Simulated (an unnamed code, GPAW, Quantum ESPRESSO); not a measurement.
# Bilayer ZnCl2: surface electronic structure, part 8 of 8

Wanted: the bands by layer, the work function or ionisation potential, and valence spectra of bilayer ZnCl2.

unnamed code, Quantum ESPRESSO 7.5 and GPAW 26.7.0; DFT, LDA, plane-wave PAW, default files, scalar-relativistic (the session's first sound run).

So far. Step 4 (Layer-resolved bands, DOS and potential): The largest force component on a free atom is 0.076 eV/Å. The relaxation held a dispersion term that this run leaves out, so the two needn't agree; the term doesn't enter the levels.

### Step 10. GPAW with atomic orbitals (continued)

Level of this step: DFT, LDA, PAW datasets of GPAW, numerical atomic orbitals (LCAO), scalar-relativistic (GPAW).

Peaks of A(k,E) at the labelled points: for each region the eleven nearest the zero at most, each over 6 % of that point's highest, and the highest may be left out; weight and spread sum the levels within three half widths or 0.3 eV, so near peaks share levels. Peaks of the spectral function, the first 40 of 73 rows:

| point | weight on | E (eV) | A (1/eV) | weight near the peak | rms spread of levels (eV) |
| --- | --- | --- | --- | --- | --- |
| M | total | -4.4 | 12.43 | 2 | 0 |
| M | total | -3.1 | 12.82 | 2 | 0 |
| M | total | -2.16 | 13.6 | 4 | 0.13 |
| M | total | -1.88 | 19.71 | 6 | 0.138 |
| M | total | -1.56 | 13.47 | 4 | 0.142 |
| M | total | 6.04 | 12.91 | 2 | 0 |
| M | top | -4.4 | 4.472 | 0.72 | 0 |
| M | top | -3.1 | 3.499 | 0.545 | 0 |
| M | top | -2.16 | 3.13 | 1.294 | 0.123 |
| M | top | -1.9 | 6.942 | 1.766 | 0.124 |
| M | top | -1.56 | 4.172 | 1.092 | 0.141 |
| M | top | 6.04 | 4.201 | 0.649 | 0 |
| M | middle | -4.4 | 3.484 | 0.56 | 0 |
| M | middle | -3.1 | 5.824 | 0.91 | 0 |
| M | middle | -2.16 | 7.342 | 1.412 | 0.106 |
| M | middle | -1.84 | 7.708 | 2.117 | 0.144 |
| M | middle | -1.56 | 5.131 | 1.817 | 0.14 |
| M | middle | 6.04 | 4.506 | 0.702 | 0 |
| Γ | total | -3.66 | 6.488 | 1 | 0 |
| Γ | total | -3.26 | 6.314 | 1 | 0 |
| Γ | total | -1.82 | 7.182 | 2 | 0.074 |
| Γ | total | -1.66 | 7.748 | 4 | 0.155 |
| Γ | total | -1.44 | 12.9 | 4 | 0.137 |
| Γ | total | -1.28 | 7.69 | 3 | 0.079 |
| Γ | total | -0.6 | 7.421 | 3 | 0.115 |
| Γ | total | -0.46 | 8.083 | 3 | 0.115 |
| Γ | total | -0.32 | 7.866 | 4 | 0.177 |
| Γ | total | -0.12 | 7.822 | 3 | 0.133 |
| Γ | total | 0 | 7.536 | 2 | 0.063 |
| Γ | top | -3.66 | 1.961 | 0.301 | 0 |
| Γ | top | -3.26 | 2.149 | 0.341 | 0 |
| Γ | top | -1.8 | 1.404 | 0.447 | 0.072 |
| Γ | top | -1.66 | 2.042 | 1.081 | 0.146 |
| Γ | top | -1.44 | 4.102 | 1.222 | 0.133 |
| Γ | top | -1.28 | 2.47 | 0.957 | 0.078 |
| Γ | top | -0.6 | 2.038 | 0.916 | 0.12 |
| Γ | top | -0.46 | 2.053 | 0.916 | 0.12 |
| Γ | top | -0.32 | 2.989 | 1.255 | 0.174 |
| Γ | top | -0.12 | 2.46 | 0.881 | 0.123 |
| Γ | top | 0 | 1.243 | 0.472 | 0.057 |

The planar mean, electrostatic potential oscillates, so the rows of the table below give means over windows of 1 Å about each position, cut where the curve ends. Its maxima inside the range that stand out by 2 % of the span (Å: eV): 8.3: -0.307, 9.7: -0.610, 11.5: 5.90, 13.3: -0.610, 14.7: -0.307. Its minima: 7.6: -9.89, 9.0: -4.69, 10.4: -9.98, 12.6: -9.98, 14.0: -4.69, 15.4: -9.89.

From the valence-band maximum. Planar mean, electrostatic potential against z; means over each step:

| z (Å) | planar mean, electrostatic potential (eV) |
| --- | --- |
| 0 | 7.55 |
| 1 | 7.55 |
| 2 | 7.55 |
| 3 | 7.55 |
| 4 | 7.55 |
| 5 | 7.55 |
| 6 | 7.37 |
| 7 | 2.04 |
| 8 | -4.71 |
| 9 | -3.12 |
| 10 | -4.66 |
| 11 | 1.19 |
| 12 | 1.22 |
| 13 | -4.68 |
| 14 | -3.12 |
| 15 | -4.69 |
| 16 | 2.01 |
| 17 | 7.37 |
| 18 | 7.55 |
| 19 | 7.55 |
| 20 | 7.55 |
| 21 | 7.55 |
| 22 | 7.55 |

The DOS has structure finer than the step of the table below, so its rows give means over 0.5 eV, whole bins alone (the curve runs from -16.0 to 7.94 eV). Peaks (eV: height): -13.76: 16.4, -5.76: 24.4, -5.16: 27.2, -1.36: 9.82, 6.24: 4.92, 7.44: 7.38.

Table of DOS by E, zero at the valence-band maximum; means over each step:

E (eV), DOS (states/eV/cell) and a bar:
```
    -15.5        0.0 
    -15.0        0.1 
    -14.5        2.0 ###
    -14.0        9.6 ##############
    -13.5        4.4 #######
    -13.0        0.0 
    -12.5        0.0 
    -12.0        0.0 
    -11.5        0.0 
    -11.0        0.0 
    -10.5        0.0 
    -10.0        0.0 
     -9.5        0.0 
     -9.0        0.0 
     -8.5        0.0 
     -8.0        0.0 
     -7.5        0.0 
     -7.0        0.0 
     -6.5        0.0 
     -6.0        5.3 ########
     -5.5       19.9 ##############################
     -5.0       15.5 #######################
     -4.5        3.2 #####
     -4.0        2.5 ####
     -3.5        2.2 ###
     -3.0        4.6 #######
     -2.5        3.6 #####
     -2.0        5.9 #########
     -1.5        9.2 ##############
     -1.0        8.5 #############
     -0.5        6.0 #########
      0.0        1.6 ##
      0.5        0.0 
      1.0        0.0 
      1.5        0.0 
      2.0        0.0 
      2.5        0.0 
      3.0        0.0 
      3.5        0.0 
      4.0        0.1 
      4.5        0.3 
      5.0        1.0 #
      5.5        2.5 ####
      6.0        2.9 ####
      6.5        2.9 ####
      7.0        1.4 ##
      7.5        5.2 ########
```

Levels are drawn here with a half width of 0.05 eV, so heights of A(k,E) don't compare between steps with other widths.

### Step 11. The programs side by side

Same cell, functional and SCF mesh; potentials, basis and cutoffs are each program's own. Levels count from each run's own zero. The LCAO run uses a double-zeta polarised basis, which isn't converged: its levels can miss those of plane waves by tenths of an eV or more, filled ones included.

| quantity | unnamed code | QE | GPAW | GPAW LCAO |
| --- | --- | --- | --- | --- |
| ionisation potential, upper face (eV) | 7.57 | 7.57 | 7.57 | 7.55 |
| level at M (eV) | -2.15 | -2.15 | -2.15 | -2.16 |
| level at M (eV) | -1.88 | -1.87 | -1.88 | -1.90 |
| level at M (eV) | -1.87 | -1.87 | -1.87 | -1.84 |
| level at M (eV) | -1.58 | -1.58 | -1.58 | -1.56 |
| level at Γ (eV) | -0.45 | -0.44 | -0.45 | -0.46 |
| level at Γ (eV) | -0.32 | -0.32 | -0.32 | -0.32 |
| level at Γ (eV) | -0.12 | -0.12 | -0.12 | -0.13 |
| level at Γ (eV) | 0.00 | 0.00 | 0.00 | 0.00 |
| level at X (eV) | -1.58 | -1.58 | -1.57 | -1.59 |
| level at X (eV) | -1.04 | -1.05 | -1.05 | -1.05 |
| level at X (eV) | -0.90 | -0.90 | -0.90 | -0.94 |
| level at X (eV) | -0.32 | -0.32 | -0.32 | -0.31 |

### Step 12. Results

| Item | Value |
| --- | --- |
| ionisation potential | 7.57 eV |
| electron affinity (Kohn–Sham) | 3.60 eV |

In words: The valence top of bilayer ZnCl2 lies 7.57 eV below the vacuum and the lowest empty level 3.60 eV. The gap on the path is direct at Γ. The scalar-relativistic gap is 0.45 eV wider than in the crystal as given, the usual direction, since the bands that disperse along the stacking narrow in few sheets; relaxation of the sheet may add to it. At 21.2 eV the valence spectrum has its highest listed peaks within 10.8 eV at 1.3 eV (Cl 3p) and 5.6 eV (Cl 3p). At 1486.7 eV the valence spectrum has its highest listed peaks within 13 eV at 1.3 eV (Cl 3p) and 5.4 eV (Zn 3d). The shell named is the one with most of the intensity, cross sections included, not always the one with most states there. In the main run, from 1486.7 eV towards hard X-rays the Cl 3s share grows by 49 points, as its cross section falls more slowly with photon energy than those of the shells it gains on. The plane-wave programs agree on the ionisation potential, upper face to 0.01 eV. Over the 12 levels in this table, those of QE differ from the unnamed code's by 0.002 eV on average and 0.004 eV at most, matching each to the nearest level within 0.3 eV. Over the 12 levels in this table, those of GPAW differ from the unnamed code's by 0.001 eV on average and 0.003 eV at most, matching each to the nearest level within 0.3 eV. Over the 12 levels in this table, those of GPAW LCAO differ from the unnamed code's by 0.016 eV on average and 0.045 eV at most, matching each to the nearest level within 0.3 eV. Semilocal functionals put filled localised shells such as Zn 3d too near the top of the filled states. The affinity uses the Kohn–Sham gap, which is too small, so the true affinity is lower and the true ionisation potential usually higher.

Wall times in the study that this comes from, which may hold more runs than are used here (ZnCl2, 6 atoms), on shared hosts:

| program | run | level | k-mesh | cutoff | hardware | wall time |
| --- | --- | --- | --- | --- | --- | --- |
| unnamed code | SCF, states at listed k-points, fields at the nuclei and DOS | LDA | 8×8×1 | 420 eV | 4 threads of Intel Xeon 6975P-C (Granite Rapids) | 5.2 s |

Each time is that of one step. Some steps read the files of earlier runs, which need not all be listed here.

[Logs are printed without paths, hosts, clocks, repeated set-up lines and the standing remarks that a program may print on its own settings, such as how far it seeks lower states.]

[Hosts, paths, dates, database ids (printed as entryN), source tags and the programs' standing remarks are cut or masked in the printed files.]

[Maps of the electrostatic potential energy from the unnamed code leave out the sawtooth potential of an applied field or a dipole correction, so their vacuum need not be flat; work functions include it.]
